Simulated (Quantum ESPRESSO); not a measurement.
# Monolayer ZrBrN: surface electronic structure, part 3 of 7

Aim: the bands that angle-resolved photoemission would see on monolayer ZrBrN, and the vacuum level.

Quantum ESPRESSO 7.5; DFT, PBEsol, plane waves, ultrasoft GBRV pseudopotentials, scalar-relativistic.

So far, gap on the k-mesh (eV): step 2 (the crystal that the slab is cut from) 1.54.

### 4. Self-consistent run

The self-consistent run comes first.

The input, scf.in:

```
&control
  calculation = 'scf'
  prefix = 'pes'
  outdir = './tmp'
  pseudo_dir = './pp'
  tprnfor = .true.
/
&system
  ibrav = 0
  nat = 6
  ntyp = 3
  ecutwfc = 40.0
  ecutrho = 200.0
  occupations = 'smearing'
  nbnd = 33
  smearing = 'fd'
  degauss = 0.00147
/
&electrons
  conv_thr = 3.6e-08
  mixing_beta = 0.3
  electron_maxstep = 120
  mixing_mode = 'local-TF'
/
ATOMIC_SPECIES
Br 79.9040 br_pbesol_v1.4.uspp.F.UPF
Zr 91.2240 zr_pbesol_v1.uspp.F.UPF
N 14.0070 n_pbesol_v1.2.uspp.F.UPF
CELL_PARAMETERS angstrom
 3.565302880 0.000000000 0.000000000
 0.000000000 4.073706790 0.000000000
 0.000000000 0.000000000 21.090700000
ATOMIC_POSITIONS crystal
Br 0.500000000 0.500000000 0.640075020
Zr 0.000000000 0.500000000 0.541794220
N 0.000000000 0.000000000 0.513503130
N 0.500000000 0.500000000 0.486496870
Zr 0.500000000 0.000000000 0.458205780
Br 0.000000000 0.000000000 0.359924980
K_POINTS automatic
8 6 1 0 0 0
```

The run is started by

```console
OMP_NUM_THREADS=1 mpirun -n 4 pw.x -nk 4 -in scf.in > scf.out
```

The log of the run:

```text
[banner, memory and clock lines left out]
Program PWSCF v.7.5 starts

          URL

     Message from routine setup:
     using ibrav=0 with symmetry is DISCOURAGED, use correct ibrav instead

     G-vector sticks info

     bravais-lattice index     =            0
     lattice parameter (alat)  =       6.7374  a.u.
     unit-cell volume          =    2067.1586 (a.u.)^3
     number of atoms/cell      =            6
     number of atomic types    =            3
     number of electrons       =        48.00
     number of Kohn-Sham states=           33
     kinetic-energy cutoff     =      40.0000  Ry
     charge density cutoff     =     200.0000  Ry
     scf convergence threshold =      3.6E-08
     mixing beta               =       0.3000
     number of iterations used =            8  local-TF  mixing
     Exchange-correlation= SLA  PW   PSX  PSC
                           (   1   4  10   8   0   0   0)

     celldm(1)=   6.737446  celldm(2)=   0.000000  celldm(3)=   0.000000
     celldm(4)=   0.000000  celldm(5)=   0.000000  celldm(6)=   0.000000

     crystal axes: (cart. coord. in units of alat)
               a(1) = (   1.000000   0.000000   0.000000 )
               a(2) = (   0.000000   1.142598   0.000000 )
               a(3) = (   0.000000   0.000000   5.915542 )

     reciprocal axes: (cart. coord. in units 2 pi/alat)
               b(1) = (  1.000000  0.000000  0.000000 )
               b(2) = (  0.000000  0.875199  0.000000 )
               b(3) = (  0.000000  0.000000  0.169046 )

     PseudoPot. # 1 for Br read from file:
     ./pp/br_pbesol_v1.4.uspp.F.UPF
     Pseudo is Ultrasoft + core correction, Zval =  7.0
     Generated by new atomic code, or converted to UPF format
     Using radial grid of  879 points,  6 beta functions with:
                l(1) =   0
                l(2) =   0
                l(3) =   1
                l(4) =   1
                l(5) =   2
                l(6) =   2
     Q(r) pseudized with  8 coefficients,  rinner =    1.200   1.200   1.200
                                                       1.200   1.200

     PseudoPot. # 2 for Zr read from file:
     ./pp/zr_pbesol_v1.uspp.F.UPF
     Pseudo is Ultrasoft + core correction, Zval = 12.0
     Generated by new atomic code, or converted to UPF format
     Using radial grid of  887 points,  6 beta functions with:
                l(1) =   0
                l(2) =   0
                l(3) =   1
                l(4) =   1
                l(5) =   2
                l(6) =   2
     Q(r) pseudized with  6 coefficients,  rinner =    1.200   1.200   1.200
                                                       1.200   1.200

     PseudoPot. # 3 for N  read from file:
     ./pp/n_pbesol_v1.2.uspp.F.UPF
     Pseudo is Ultrasoft + core correction, Zval =  5.0
     Generated by new atomic code, or converted to UPF format
     Using radial grid of  729 points,  4 beta functions with:
                l(1) =   0
                l(2) =   0
                l(3) =   1
                l(4) =   1
     Q(r) pseudized with  8 coefficients,  rinner =    0.900   0.900   0.900

     atomic species   valence    mass     pseudopotential
     Br                7.00    79.90400     Br( 1.00)
     Zr               12.00    91.22400     Zr( 1.00)
     N                 5.00    14.00700     N ( 1.00)

      8 Sym. Ops., with inversion, found ( 4 have fractional translation)

   Cartesian axes

     site n.     atom                  positions (alat units)
         1        Br     tau(   1) = (   0.5000000   0.5712988   3.7863909  )
         2        Zr     tau(   2) = (   0.0000000   0.5712988   3.2050066  )
         3        N      tau(   3) = (   0.0000000   0.0000000   3.0376495  )
         4        N      tau(   4) = (   0.5000000   0.5712988   2.8778928  )
         5        Zr     tau(   5) = (   0.5000000   0.0000000   2.7105357  )
         6        Br     tau(   6) = (   0.0000000   0.0000000   2.1291514  )

     number of k points=    20  Fermi-Dirac smearing, width (Ry)=  0.0015
                       cart. coord. in units 2pi/alat
        k(    1) = (   0.0000000   0.0000000   0.0000000), wk =   0.0416667
        k(    2) = (   0.0000000   0.1458664   0.0000000), wk =   0.0833333
        k(    3) = (   0.0000000   0.2917329   0.0000000), wk =   0.0833333
        k(    4) = (   0.0000000  -0.4375993   0.0000000), wk =   0.0416667
        k(    5) = (   0.1250000   0.0000000   0.0000000), wk =   0.0833333
        k(    6) = (   0.1250000   0.1458664   0.0000000), wk =   0.1666667
        k(    7) = (   0.1250000   0.2917329   0.0000000), wk =   0.1666667
        k(    8) = (   0.1250000  -0.4375993   0.0000000), wk =   0.0833333
        k(    9) = (   0.2500000   0.0000000   0.0000000), wk =   0.0833333
        k(   10) = (   0.2500000   0.1458664   0.0000000), wk =   0.1666667
        k(   11) = (   0.2500000   0.2917329   0.0000000), wk =   0.1666667
        k(   12) = (   0.2500000  -0.4375993   0.0000000), wk =   0.0833333
        k(   13) = (   0.3750000   0.0000000   0.0000000), wk =   0.0833333
        k(   14) = (   0.3750000   0.1458664   0.0000000), wk =   0.1666667
        k(   15) = (   0.3750000   0.2917329   0.0000000), wk =   0.1666667
        k(   16) = (   0.3750000  -0.4375993   0.0000000), wk =   0.0833333
        k(   17) = (  -0.5000000   0.0000000   0.0000000), wk =   0.0416667
        k(   18) = (  -0.5000000   0.1458664   0.0000000), wk =   0.0833333
        k(   19) = (  -0.5000000   0.2917329   0.0000000), wk =   0.0833333
        k(   20) = (  -0.5000000  -0.4375993   0.0000000), wk =   0.0416667

     Dense  grid:    98667 G-vectors     FFT dimensions: (  32,  36, 180)

     Smooth grid:    70757 G-vectors     FFT dimensions: (  30,  32, 162)

     Initial potential from superposition of free atoms

     starting charge      47.9960, renormalised to      48.0000

     negative rho (up, down):  1.216E-01 0.000E+00
     Starting wfcs are   42 randomized atomic wfcs

     per-process dynamical memory:    97.5 Mb

     Self-consistent Calculation

     iteration #  1     ecut=    40.00 Ry     beta= 0.30
     Davidson diagonalization with overlap
     ethr =  1.00E-02,  avg # of iterations =  2.0

     negative rho (up, down):  1.214E-01 0.000E+00

     total energy              =    -320.33111093 Ry
     estimated scf accuracy    <       2.13980441 Ry

     iteration #  2     ecut=    40.00 Ry     beta= 0.30
     Davidson diagonalization with overlap
     ethr =  4.46E-03,  avg # of iterations =  1.2

     negative rho (up, down):  1.229E-01 0.000E+00

     total energy              =    -320.08358171 Ry
[...]
Davidson diagonalization with overlap
     ethr =  3.11E-06,  avg # of iterations =  3.8

     negative rho (up, down):  1.311E-01 0.000E+00

     total energy              =    -320.22148999 Ry
     estimated scf accuracy    <       0.00032359 Ry

     iteration # 12     ecut=    40.00 Ry     beta= 0.30
     Davidson diagonalization with overlap
     ethr =  6.74E-07,  avg # of iterations =  7.5

     negative rho (up, down):  1.289E-01 0.000E+00

     total energy              =    -320.22153214 Ry
     estimated scf accuracy    <       0.00007541 Ry

     iteration # 13     ecut=    40.00 Ry     beta= 0.30
     Davidson diagonalization with overlap
     ethr =  1.57E-07,  avg # of iterations =  5.7

     negative rho (up, down):  1.277E-01 0.000E+00

     total energy              =    -320.22157757 Ry
     estimated scf accuracy    <       0.00004818 Ry

     iteration # 14     ecut=    40.00 Ry     beta= 0.30
     Davidson diagonalization with overlap
     ethr =  1.00E-07,  avg # of iterations =  6.3

     negative rho (up, down):  1.279E-01 0.000E+00

     total energy              =    -320.22158906 Ry
     estimated scf accuracy    <       0.00000348 Ry

     iteration # 15     ecut=    40.00 Ry     beta= 0.30
     Davidson diagonalization with overlap
     ethr =  7.25E-09,  avg # of iterations =  4.8

     negative rho (up, down):  1.279E-01 0.000E+00

     total energy              =    -320.22159063 Ry
     estimated scf accuracy    <       0.00000514 Ry

     iteration # 16     ecut=    40.00 Ry     beta= 0.30
     Davidson diagonalization with overlap
     ethr =  7.25E-09,  avg # of iterations =  2.0

     negative rho (up, down):  1.279E-01 0.000E+00

     total energy              =    -320.22159140 Ry
     estimated scf accuracy    <       0.00000039 Ry

     iteration # 17     ecut=    40.00 Ry     beta= 0.30
     Davidson diagonalization with overlap
     ethr =  8.10E-10,  avg # of iterations =  2.0

     negative rho (up, down):  1.279E-01 0.000E+00

     total energy              =    -320.22159133 Ry
     estimated scf accuracy    <       0.00000035 Ry

     iteration # 18     ecut=    40.00 Ry     beta= 0.30
     Davidson diagonalization with overlap
     ethr =  7.25E-10,  avg # of iterations =  2.0

     negative rho (up, down):  1.279E-01 0.000E+00

     total energy              =    -320.22159133 Ry
     estimated scf accuracy    <       0.00000008 Ry

     iteration # 19     ecut=    40.00 Ry     beta= 0.30
     Davidson diagonalization with overlap
     ethr =  1.62E-10,  avg # of iterations =  5.1

     negative rho (up, down):  1.279E-01 0.000E+00

     total energy              =    -320.22159137 Ry
     estimated scf accuracy    <       0.00000010 Ry

     iteration # 20     ecut=    40.00 Ry     beta= 0.30
     Davidson diagonalization with overlap
     ethr =  1.62E-10,  avg # of iterations =  2.1

     negative rho (up, down):  1.279E-01 0.000E+00

     End of self-consistent calculation

          k = 0.0000 0.0000 0.0000 (  8843 PWs)   bands (ev):

   -49.1495 -49.0417 -27.5217 -27.4469 -27.2796 -27.1636 -27.0398 -26.9959
   -15.3519 -15.1816 -14.1811 -13.9089  -5.5477  -4.6405  -4.6087  -4.5895
    -3.2788  -3.0612  -2.9618  -2.5898  -2.4268  -2.0474  -1.5101  -1.0071
     0.7866   2.2260   2.2976   3.4060   3.4593   3.7619   4.4535   4.6205
     5.0510

          k = 0.0000 0.1459 0.0000 (  8839 PWs)   bands (ev):

   -49.1415 -49.0481 -27.5484 -27.5122 -27.2595 -27.1261 -27.0488 -27.0137
   -15.2924 -15.1612 -14.0119 -13.7317  -5.6306  -4.6493  -4.6445  -4.4955
    -3.5108  -3.3170  -2.9982  -2.6608  -2.6559  -2.0402  -1.7337  -1.3270
     1.4572   2.1342   2.4528   2.7255   3.3973   3.8388   4.3058   4.9564
     5.3378

          k = 0.0000 0.2917 0.0000 (  8818 PWs)   bands (ev):

   -49.1202 -49.0663 -27.6101 -27.6097 -27.2051 -27.0812 -27.0631 -27.0595
   -15.1847 -15.1238 -13.6085 -13.3922  -5.4715  -4.7515  -4.6061  -4.4443
    -4.0104  -3.5773  -3.4618  -3.2536  -2.6416  -2.2672  -2.0151  -1.9151
     2.0258   2.1375   2.3864   2.5497   3.3711   3.4222   5.1821   5.4019
     5.7909

          k = 0.0000-0.4376 0.0000 (  8828 PWs)   bands (ev):

   -49.0925 -49.0925 -27.6470 -27.6470 -27.1329 -27.1329 -27.0639 -27.0639
   -15.1206 -15.1206 -13.3025 -13.3025  -4.7532  -4.7532  -4.4900  -4.4900
    -4.4162  -4.4162  -3.6681  -3.6681  -2.5805  -2.5805  -1.9772  -1.9772
     1.8515   1.8515   2.9145   2.9145   3.1931   3.1931   5.6368   5.6370
     6.2887

          k = 0.1250 0.0000 0.0000 (  8833 PWs)   bands (ev):

[...]
5.1294

          k = 0.1250 0.1459 0.0000 (  8836 PWs)   bands (ev):

[...]
5.3303

          k = 0.1250 0.2917 0.0000 (  8819 PWs)   bands (ev):

[...]
5.4773

          k = 0.1250-0.4376 0.0000 (  8818 PWs)   bands (ev):

[...]
5.9246

          k = 0.2500 0.0000 0.0000 (  8818 PWs)   bands (ev):

[...]
5.0093

          k = 0.2500 0.1459 0.0000 (  8819 PWs)   bands (ev):

[...]
5.4463

          k = 0.2500 0.2917 0.0000 (  8828 PWs)   bands (ev):

[...]
6.0916

          k = 0.2500-0.4376 0.0000 (  8826 PWs)   bands (ev):

[...]
6.4579

          k = 0.3750 0.0000 0.0000 (  8836 PWs)   bands (ev):

[...]
5.9552

          k = 0.3750 0.1459 0.0000 (  8824 PWs)   bands (ev):

[...]
6.1968

          k = 0.3750 0.2917 0.0000 (  8829 PWs)   bands (ev):

[...]
6.1507

          k = 0.3750-0.4376 0.0000 (  8868 PWs)   bands (ev):

[...]
6.5632

          k =-0.5000 0.0000 0.0000 (  8838 PWs)   bands (ev):

[...]
5.8017

          k =-0.5000 0.1459 0.0000 (  8834 PWs)   bands (ev):

[...]
5.9829

          k =-0.5000 0.2917 0.0000 (  8846 PWs)   bands (ev):

   -49.0763 -49.0763 -27.7078 -27.7078 -27.2752 -27.2752 -27.0776 -27.0776
   -14.8181 -14.8181 -13.1914 -13.1914  -5.4835  -5.4835  -4.4373  -4.4373
    -3.7894  -3.7894  -3.4599  -3.4599  -2.6279  -2.6279  -1.8791  -1.8791
     2.0401   2.0401   2.4267   2.4267   3.6222   3.6222   4.5303   4.5303
     6.0849

          k =-0.5000-0.4376 0.0000 (  8852 PWs)   bands (ev):

   -49.0755 -49.0755 -27.7404 -27.7404 -27.2710 -27.2710 -27.0775 -27.0775
   -14.7946 -14.7946 -12.9666 -12.9666  -5.7284  -5.7284  -4.4001  -4.4001
    -3.5253  -3.5253  -3.4339  -3.4339  -2.6955  -2.6955  -2.5785  -2.5785
     2.1460   2.1460   2.2581   2.2581   3.9739   3.9739   4.5160   4.5160
     6.7296

     the Fermi energy is    -0.1052 ev

!    total energy              =    -320.22159138 Ry
     estimated scf accuracy    <          1.2E-09 Ry
     smearing contrib. (-TS)   =       0.00000000 Ry
     internal energy E=F+TS    =    -320.22159138 Ry

     The total energy is F=E-TS. E is the sum of the following terms:
     one-electron contribution =   -1950.86520998 Ry
     hartree contribution      =     979.56308619 Ry
     xc contribution           =     -85.52833831 Ry
     ewald contribution        =     736.60887072 Ry

     convergence has been achieved in  20 iterations

     negative rho (up, down):  1.279E-01 0.000E+00

     Forces acting on atoms (cartesian axes, Ry/au):

     atom    1 type  1   force =     0.00000000    0.00000000    0.00280617
     atom    2 type  2   force =     0.00000000    0.00000000    0.00127456
     atom    3 type  3   force =     0.00000000    0.00000000   -0.00077002
     atom    4 type  3   force =     0.00000000    0.00000000    0.00077002
     atom    5 type  2   force =     0.00000000    0.00000000   -0.00127456
     atom    6 type  1   force =     0.00000000    0.00000000   -0.00280617

     Total force =     0.004493     Total SCF correction =     0.000052

     XML data file, charge density, pseudopotentials, collected wavefunctions

                                        0.00s GPU  (     578 calls)
```

It took 58 s on 4 MPI ranks of AMD EPYC 9R14 (Zen 4), shared host.

Numbers from this step:

| Property | Result |
| --- | --- |
| free energy | -4356.8367 eV |
| Fermi energy | -0.1052 eV |
| gap on the k-mesh | 1.794 eV |

### 5. Planar potential and vacuum level

pp.x writes the bare plus Hartree potential and average.x takes its planar mean, whose flat part in the vacuum is the vacuum level.

The input, pp.in:

```
&inputpp
  prefix = 'pes'
  outdir = './tmp'
  filplot = 'v.dat'
  plot_num = 11
/
```

The input, average.in:

```
1
v.dat
1.0
400
3
3.779
```

The run is started by

```console
OMP_NUM_THREADS=1 pp.x -in pp.in > pp.out
OMP_NUM_THREADS=1 average.x < average.in > average.out
```

The log of the run:

```text
[banner, memory and clock lines left out]
Program POST-PROC v.7.5 starts

          URL

     ./tmp/pes.save/

     IMPORTANT: XC functional enforced from input :
     Exchange-correlation= PBESOL
                           (   1   4  10   8   0   0   0)
     Any further DFT definition will be discarded
     Please, verify this is what you really want

     G-vector sticks info

     negative rho (up, down):  1.279E-01 0.000E+00

     Calling punch_plot, plot_num =  11
     Writing data to file  v.dat
     Message from routine chdens:
     namelist plot not found or invalid, exiting
```

The job ended after 5.2 s (1 MPI rank).

This step gave:

| Quantity | Value |
| --- | --- |
| ionisation potential, upper face | 6.356 eV |
| upper vacuum level less the lowest empty level (Kohn–Sham affinity) | 4.562 eV |
| ionisation potential, lower face | 6.356 eV |

The planar mean, electrostatic potential oscillates, so the rows of the table below give means over windows of 1 Å about each position, cut where the curve ends. Its maxima inside the range that stand out by 2 % of the span (Å: eV): 7.6: 8.43, 8.5: 1.32, 10.5: -10.5, 12.6: 1.32, 13.5: 8.43. Its minima: 7.0: 1.48, 8.2: 0.121, 9.8: -15.7, 11.3: -15.7, 12.9: 0.121, 14.1: 1.48.

From the valence-band maximum. Table of planar mean, electrostatic potential by z; means over each step:

z (Å), planar mean, electrostatic potential (eV) and a bar from the least value:
```
        0        6.4 ##############################
        1        6.4 ##############################
        2        6.4 ##############################
        3        6.4 ##############################
        4        6.4 ##############################
        5        6.3 ##############################
        6        6.0 ##############################
        7        3.9 ##########################
        8        3.5 ##########################
        9       -4.2 ##############
       10      -13.9 
       11      -13.5 #
       12       -5.6 ############
       13        2.9 #########################
       14        4.2 ###########################
       15        5.9 #############################
       16        6.3 ##############################
       17        6.4 ##############################
       18        6.4 ##############################
       19        6.4 ##############################
       20        6.4 ##############################
       21        6.4 ##############################
```

(Continued in part 4 of 7.)

[Logs are printed without paths, hosts, clocks, repeated set-up lines and the standing remarks that a program may print on its own settings, such as how far it seeks lower states.]

[Hosts, paths, dates, database ids (printed as entryN), source tags and the programs' standing remarks are cut or masked in the printed files.]

[Maps of the electrostatic potential energy from the unnamed code leave out the sawtooth potential of an applied field or a dipole correction, so their vacuum need not be flat; work functions include it.]
